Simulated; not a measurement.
# H_i (bond centre, by C) in SiC (P6_3mc), charge +1, part 2 of 2

One charge state (+1) of a hydrogen interstitial in SiC (P6_3mc), run in a cell of 108 host atoms with 1 H put in.

Plane-wave PAW DFT, r2SCAN; relaxation and single points of a defect supercell at fixed charge in a uniform background.

So far: Starting point; Relaxation, r2SCAN.

### 2. Relaxation, r2SCAN (continued)

Level of this step: plane-wave PAW DFT, r2SCAN; relaxation of all atoms of a defect supercell at fixed charge in a uniform background; PAW set soft_1.

Relaxation path (22 of 25):

| step | energy less that of the first step (eV) | largest force component (eV/Å) |
| --- | --- | --- |
| 1 | 0.0000 | 22.7271 |
| 2 | -6.1734 | 10.5272 |
| 3 | -8.5494 | 5.0857 |
| 4 | -9.0997 | 1.6796 |
| 6 | -9.3748 | 0.6156 |
| 7 | -9.4130 | 1.0133 |
| 8 | -9.4967 | 0.4746 |
| 9 | -9.4845 | 0.6924 |
| 10 | -9.5094 | 0.0524 |
| 11 | -9.5135 | 0.1122 |
| 12 | -9.5090 | 0.4333 |
| 14 | -9.5173 | 0.1329 |
| 15 | -9.5205 | 0.0429 |
| 16 | -9.5225 | 0.1499 |
| 17 | -9.5173 | 0.4149 |
| 18 | -9.5263 | 0.0654 |
| 19 | -9.5278 | 0.1339 |
| 20 | -9.5286 | 0.0865 |
| 22 | -9.5300 | 0.0223 |
| 23 | -9.5303 | 0.0260 |
| 24 | -9.5289 | 0.0737 |
| 25 | -9.5308 | 0.0139 |

Relaxation steps 9, 12, 17, 24 were tried and not accepted.

The atoms that moved most (Å, from the sites as typed, ahead of the random displacement, the mean shift of all atoms taken out):

| atom | dx | dy | dz | length |
| --- | --- | --- | --- | --- |
| H109 | -0.044 | 1.212 | 0.758 | 1.430 |
| Si101 | -0.040 | 0.108 | -0.100 | 0.152 |
| Si51 | -0.029 | -0.061 | 0.109 | 0.128 |
| Si89 | 0.045 | -0.057 | -0.043 | 0.085 |
| C45 | 0.000 | -0.048 | 0.014 | 0.050 |
| C59 | 0.048 | -0.013 | 0.005 | 0.050 |
| C104 | -0.007 | 0.005 | -0.041 | 0.042 |
| Si62 | -0.018 | 0.004 | -0.033 | 0.038 |

The largest force component ends at 0.0139 eV/Å, within the tolerance of 0.02 eV/Å. The energy fell by 9.53 eV, counted from the randomly displaced start.

Neighbours of H109 at the end:

| atom | distance (Å) |
| --- | --- |
| C59 | 1.122 |
| Si101 | 1.793 |
| Si51 | 1.916 |
| C107 | 2.108 |
| Si89 | 2.218 |
| C93 | 2.222 |
| C95 | 2.517 |
| Si99 | 2.518 |

### 3. Single point on the relaxed structure

Defect states can disperse in a cell of this size, so the energy is taken again at a 2×2×2 shifted mesh, on the relaxed structure. This run also reports how far each state near the gap is spread.

The sampling is now a 2×2×2 shifted mesh.

Contents of qp1.point/input.yaml:

```yaml
crystal:
  checkpoint: "../qp1.relax.run"
  host: checkpoint
total_charge: 1
basis:
  ecutwfc: 500
  xc_grid: 2
hamiltonian:
  xc: r2scan
  pseudopotentials: { kind: paw, paw: { folder: soft_1 } }
kpoints:
  mp_grid: { grid: [2, 2, 2], shift: [0.5, 0.5, 0.5] }
scf:
  occupations: { method: fermi_dirac, width: 0.01 }
  max_iter: 80
output:
  forces: true
  eigenvalues: true
  charged_corrections:
    epsilon: [7.09, 7.09, 7.35]
    static_epsilon: [10.43, 10.43, 10.95]
    defect_position: [0.611111, 0.388889, 0.520626]
  eigenstates: { localisation: true }
  populations: true
  band_densities: [{ bands: [v1, v1] }, { bands: [c1, c1] }]
  write_density: true
  write_potential: true
  volumetric_format: npy
checkpoint:
  read: "../qp1.relax.run"
  write: "../qp1.point.run"
  compress: false
  write_wavefunctions: false
  write_every: 100000
```

Run with:

```bash
> dft run input.yaml --threads 8 --pin off --max-ram 15073MiB --backend cpu --events-out ev --progress --plain --runs-dir out
```

Numbers of over 12 decimals in the logs are rounded to 6 here.

The log of the run:

```text
[...]
crystal.checkpoint: the structure is that of <dir>, a `relax` run, at its step 25: its result, under r2scan at a charge of 1 e; 109 atoms read, 0 with a starting moment; crystal.structure_sha256 for this input is
[...]
Crystal: 109 atoms, lattice volume = 1116.095 Å³
Basis set: ecut = 500 eV, 28399 PW (Γ), exchange–correlation on 144×144×240 points (8 copies of the dense FFT grid, shifted against one another)
Bands: 325, of which v1, the nominal top of the filled ones, is band 216 counted from 1 (215 counted from 0)
Symmetry: 1 space group operations
[...]
k-points: 4 of 8 (time reversal used)
[...]
SCF iter   6: F=-48156.355648 eV  HF=-48156.355648 eV  |F-HF|=1.51e-8  |Δ(HF+E_count)|=   3.26e-8  Δρ=1.73e-6  dr2=3.83e-8  dr2_τ=4.35e-9  ethr=2.31e-11  ⟨swp⟩=15.0  Hψ=9949  notcnv=0
SCF 1 converged in 6 iterations: F = -48156.355648 eV  dr2 = 3.83e-8
[...]
SCF converged after 6 iterations
Free energy (F): -48156.355648 eV
[...]
Internal energy: -48156.355648 eV  (E = F + TS)
E sigma→0 (E₀):  -48156.355648 eV
Fermi energy:    10.676163 eV
[...]
--- Forces (eV/Å), atoms counted from 1 ---
  atom   1  Si     0.04384643    -0.02167573     0.03430342
  atom   2  Si    -0.04116332     0.01943765     0.03761443
  [... 44 atoms left out ...]
  atom  47  C     -0.03987970     0.02761378    -0.02834245
  [... 2 atoms left out ...]
  atom  50  Si    -0.03808903     0.02544248     0.02140439
  atom  51  Si     0.06817451    -0.02427937     0.03888668
  [... 1 atom left out ...]
  atom  53  Si    -0.02331898    -0.03673009    -0.00213376
  [... 5 atoms left out ...]
  atom  59  C      0.22767342     0.15579131     0.15627004
  [... 29 atoms left out ...]
  atom  89  Si     0.05882386    -0.02169885     0.04459047
  [... 2 atoms left out ...]
  atom  92  C      0.06598478    -0.03768072    -0.03127969
  [... 2 atoms left out ...]
  atom  95  C     -0.05022323    -0.00193959    -0.01919051
  [... 5 atoms left out ...]
  atom 101  Si     0.03400008     0.08341591    -0.01770587
  [... 7 atoms left out ...]
  atom 109  H     -0.13794702    -0.25866890    -0.02917057
  max |Σ_I F_I| component: 3.01e-2 eV/Å
[...]
F Makov-Payne    = n/a  (the rows are of the electrons' constant alone; dft place-levels tells what screens the charge)
[...]
--- Band table (eV) ---
[...]
[... further k-points left out ...]
--- Löwdin populations: 109 sites ---
  site symbol       q [e]
     0     Si      2.9258
     1     Si      2.9279
  [... 44 atoms left out ...]
    46      C      4.9706
  [... 2 atoms left out ...]
    49     Si      2.9203
    50     Si      2.9129
  [... 1 atom left out ...]
    52     Si      2.9095
  [... 5 atoms left out ...]
    58      C      4.9323
  [... 29 atoms left out ...]
    88     Si      2.9343
  [... 2 atoms left out ...]
    91      C      4.9829
  [... 2 atoms left out ...]
    94      C      4.9709
  [... 5 atoms left out ...]
   100     Si      2.9032
  [... 7 atoms left out ...]
   108      H      0.7248
  spilling = 0.010161 (of n_electrons = 432.000000)
--- Band densities, each state counted as filled ---
  window                                       electrons  max residual (eV)  cut levels
  bands: [v1, v1]                               2.000000             2.6e-9           0
  bands: [c1, c1]                               2.000000             3.3e-4           0
```

Elapsed: 1.9 min, on 8 threads of Arm Neoverse V1, shared host; peak memory 8.2 GiB; 15 min of CPU time.

In the SCF lines HF is the Harris–Foulkes energy and dr2 the Hartree energy of the density residual, in eV; the loop may stop once dr2 is under the threshold and the program's other checks hold. Hψ counts applications of the Hamiltonian.

Under r2SCAN at a 2×2×2 shifted mesh the largest force component on this structure is 0.26 eV/Å, so it isn't at rest in these settings.

States next to the filling edge at the first k-point, on the run's own zero (eigenstates.tsv). The participation number counts the atoms that a state is spread over, of 109; bands count from 0.

| spin | band | energy (eV) | occupation | participation | largest share on | share |
| --- | --- | --- | --- | --- | --- | --- |
| both | 210 | 8.706 | 2.00 | 68.4 | C60 | 0.03 |
| both | 211 | 8.807 | 2.00 | 71.7 | C68 | 0.03 |
| both | 212 | 8.925 | 2.00 | 80.2 | C7 | 0.02 |
| both | 213 | 8.963 | 2.00 | 73.1 | C24 | 0.03 |
| both | 214 | 9.036 | 2.00 | 74.6 | C91 | 0.02 |
| both | 215 | 9.173 | 2.00 | 76.3 | C12 | 0.02 |
| both | 216 | 12.158 | 0.00 | 73.3 | Si101 | 0.03 |
| both | 217 | 12.251 | 0.00 | 90.8 | Si63 | 0.02 |
| both | 218 | 12.553 | 0.00 | 84.4 | Si64 | 0.02 |
| both | 219 | 12.566 | 0.00 | 81.1 | Si52 | 0.02 |
| both | 220 | 12.771 | 0.00 | 98.8 | Si101 | 0.02 |

Under r2SCAN at the first k-point of a 2×2×2 shifted mesh, the highest filled state is spread over 76 of 109 atoms, and the lowest empty one, 2.98 eV above it, is spread over 73 of 109 atoms.

Löwdin populations of the atoms near the centre, and their excess over far atoms of the same element, which can also hold differences between inequivalent host sites (the log counts sites from 0):

| atom | distance from the centre (Å) | electrons | excess |
| --- | --- | --- | --- |
| C59 | 0.90 | 4.932 | -0.041 |
| Si89 | 1.02 | 2.934 | -0.001 |
| H109 | 1.43 | 0.725 | - |
| C95 | 2.37 | 4.971 | -0.002 |
| C47 | 2.39 | 4.971 | -0.002 |
| Si53 | 2.40 | 2.909 | -0.026 |
| C92 | 2.40 | 4.983 | 0.010 |
| Si51 | 2.47 | 2.913 | -0.022 |

Smooth density of the highest filled band in the bc plane at fractional x = 0.611, through the centre, with atoms of Si and C within 0.45 Å of it.

Values in units of 1e-2 Å⁻³, 13 rows by 16 columns, each cell a mean:
```
0.1 0.0 0.0 0.1 0.2 0.2 0.0 0.0 0.0 0.1 0.2 0.1 0.0 0.0 0.1 0.2
0.4 0.1 0.0 0.3 1.2 0.8 0.1 0.0 0.2 1.0 1.2 0.2 0.0 0.1 0.6 1.4
0.1 0.0 0.0 0.1 0.2 0.2 0.1 0.0 0.1 0.2 0.2 0.1 0.0 0.0 0.1 0.2
0.0 0.0 0.1 0.0 0.0 0.0 0.0 0.1 0.0 0.0 0.0 0.0 0.1 0.1 0.0 0.0
0.0 0.0 0.1 0.0 0.0 0.0 0.0 0.1 0.0 0.0 0.0 0.0 0.1 0.1 0.0 0.0
0.0 0.1 0.3 0.2 0.0 0.0 0.0 0.1 0.1 0.0 0.0 0.0 0.2 0.3 0.1 0.0
0.0 0.1 0.2 0.1 0.0 0.0 0.1 0.2 0.1 0.0 0.0 0.1 0.2 0.2 0.1 0.0
0.1 0.0 0.0 0.1 0.4 0.2 0.0 0.0 0.1 0.2 0.3 0.1 0.0 0.0 0.2 0.4
0.4 0.1 0.1 0.2 0.5 0.5 0.2 0.0 0.1 0.3 0.5 0.3 0.1 0.1 0.3 0.6
0.1 0.4 0.6 0.2 0.0 0.0 0.2 0.6 0.3 0.0 0.0 0.1 0.5 0.5 0.1 0.0
0.0 0.3 1.2 0.7 0.1 0.0 0.2 0.9 0.9 0.2 0.0 0.1 0.6 1.3 0.4 0.0
0.0 0.0 0.0 0.0 0.0 0.0 0.0 0.0 0.0 0.0 0.0 0.0 0.0 0.0 0.0 0.0
0.1 0.0 0.1 0.1 0.2 0.2 0.0 0.1 0.1 0.1 0.3 0.1 0.1 0.1 0.1 0.3
```
Columns run along b (9.2 Å), rows up along c (15.1 Å). Atoms in or near the plane, at fractional coordinates: Si at (0.11, 0.33), Si at (0.11, 0.67), C at (0.11, 0.21), C at (0.11, 0.54), Si at (0.44, 0.33), C at (0.44, 0.21), C at (0.44, 0.54), Si at (0.78, 0.67), C at (0.78, 0.21), Si at (0.00, 0.00), C at (0.00, 0.87), C at (0.00, 0.37), Si at (0.33, 0.00), C at (0.33, 0.87) and more.

Smooth density of the lowest empty band in the bc plane at fractional x = 0.611, through the centre, with atoms of Si and C within 0.45 Å of it.

Ten steps, logarithmic in the rise over the least value, from '0' (0.00 × 1e-2 Å⁻³) to '9' (1.58 × 1e-2 Å⁻³), each cell a mean:
```
34433443345444553333333332
33333444444444454433333344
32111224543211234432111123
54444446655565544554444455
46676654457888753456666544
46777641368999752356776531
56787533468998643467765433
77765667789855556778646777
88855788999965677788657888
87755678898865667777657888
76776567777888645667666777
45775445534677777654454454
44344555543235788744554445
54334433444344565434444335
54221123433222245543221245
45443322344445553234433334
34444321134444542124444323
11122110001332111001222100
02454210003565310012333100
22332233332233322222223333
43201345554311233332113444
32100134443211122221001333
11000012221000001110000111
23322111133333321122111211
```
Columns run along b (9.2 Å), rows up along c (15.1 Å). Atoms in or near the plane, at fractional coordinates: Si at (0.11, 0.33), Si at (0.11, 0.67), C at (0.11, 0.21), C at (0.11, 0.54), Si at (0.44, 0.33), C at (0.44, 0.21), C at (0.44, 0.54), Si at (0.78, 0.67), C at (0.78, 0.21), Si at (0.00, 0.00), C at (0.00, 0.87), C at (0.00, 0.37), Si at (0.33, 0.00), C at (0.33, 0.87) and more.

Valence density in the bc plane at fractional x = 0.611, through the centre, with atoms of Si and C within 0.45 Å of it. It is the smooth field of the valence electrons, not physical close to the nuclei.

Ten even steps from '_' (0.1 e/Å³) to '@' (1.5 e/Å³), each cell a mean:
```
....________........__________........________......
--..________..----::..________::----::________..--==
**--..____..==##%%++::______::++%%##==..____..--**%%
**--..____..==####++::______::++####==..____..--**%%
..__________........__________........__________....
____________________________________________________
____........________....::....________........______
__....::::....______....::::..______......::....____
____........________..........________........______
__..::----::________..--====::________::----::..____
..--**%%##++::....::==##@@%%==::....::++##%%**--::..
::==**####++--....--++####**==::....--**####**==::..
..::......::::......................::::......::....
--..______..::----::..______..::----::..______..--==
##==::....::++##%%**--......--++####++--....::==**%%
**++--....--++####**==::..::==**####**==::..--++**##
..::......::........::......::......::::......::....
__..::----::________..--==--..________..----::..____
__::++%%%%==..______::**%%**--..____..--##%%++::____
__::++####==..____..--**##**--..____..--####++::..__
____........__________......__________........______
____________________________________________________
..__________........__________........________......
....______....::::....______....::......______....::
```
Columns run along b (9.2 Å), rows up along c (15.1 Å). Atoms in or near the plane, at fractional coordinates: Si at (0.11, 0.33), Si at (0.11, 0.67), C at (0.11, 0.21), C at (0.11, 0.54), Si at (0.44, 0.33), C at (0.44, 0.21), C at (0.44, 0.54), Si at (0.78, 0.67), C at (0.78, 0.21), Si at (0.00, 0.00), C at (0.00, 0.87), C at (0.00, 0.37), Si at (0.33, 0.00), C at (0.33, 0.87) and more.

From the caveats of place-levels on the r2SCAN run of this state at a 2×2×2 shifted mesh, each cut to its opening words:

- charge +1: it parts from the run at its places by a charge that spreads by about 3.6 Å along one vector (1.4 Å or more is wide), by its potential at epsilon [7.09, 7.09, [...]

### 4. Outcome

```
charge                                                                 : +1
total moment                                                           : none, the run has no spin polarisation
energy gained in the first finished relaxation of this state as set up : 9.53 eV, from the start as set up
largest displacement from the places given at the start                : 1.43 Å
neighbours of H109                                                     : C 1.12, Si 1.79, Si 1.92, C 2.11, Si 2.22, C 2.22 Å
highest filled state at the first k-point                              : spread over 76 of 109 atoms
lowest empty state at the first k-point                                : 2.98 eV above it, spread over 73 of 109 atoms
```

At charge +1 the cell relaxes by 9.53 eV from its start (a figure that depends in part on that start) in its first finished relaxation; after the last one (r2SCAN) atoms stand up to 1.43 Å from the places given at the start; at the first k-point the highest filled state is spread over 76 of 109 atoms and the lowest empty one lies 2.98 eV above it. place-levels (r2SCAN) holds charge +1 at 0 μB, and puts (+1/0) at 2.06 eV above the valence top, with a gap of 2.37 eV. The energy fell by 9.531 eV from the randomly displaced start; against the sites as typed, H109 ends farthest off, by 1.43 Å, once the mean shift is taken out. H109 ends 1.43 Å from where it was put, so the defect's name tells the start alone. Against a neutral run at the same places, place-levels reads the difference in charge as wide (3.56 Å where it is widest against the cell, wide from 1.39 Å); the carrier so read can be that of either run. What this leaves open: r2SCAN makes the gap too small and tends to spread out bound carriers; force components of up to 0.26 eV/Å remain in a run at the final settings.

[Logs are printed without paths, hosts, clocks, repeated set-up lines and the standing remarks that a program may print on its own settings, such as how far it seeks lower states.]

[Hosts, paths, dates, database ids (printed as entryN), source tags and the programs' standing remarks are cut or masked in the printed files.]

[A defect's name tells the site on which it was built; relaxed atoms can leave that site.]

[For some hosts the program warned that the k-mesh of the response run may be too coarse for force constants and the static dielectric constant; such warnings are not shown here.]
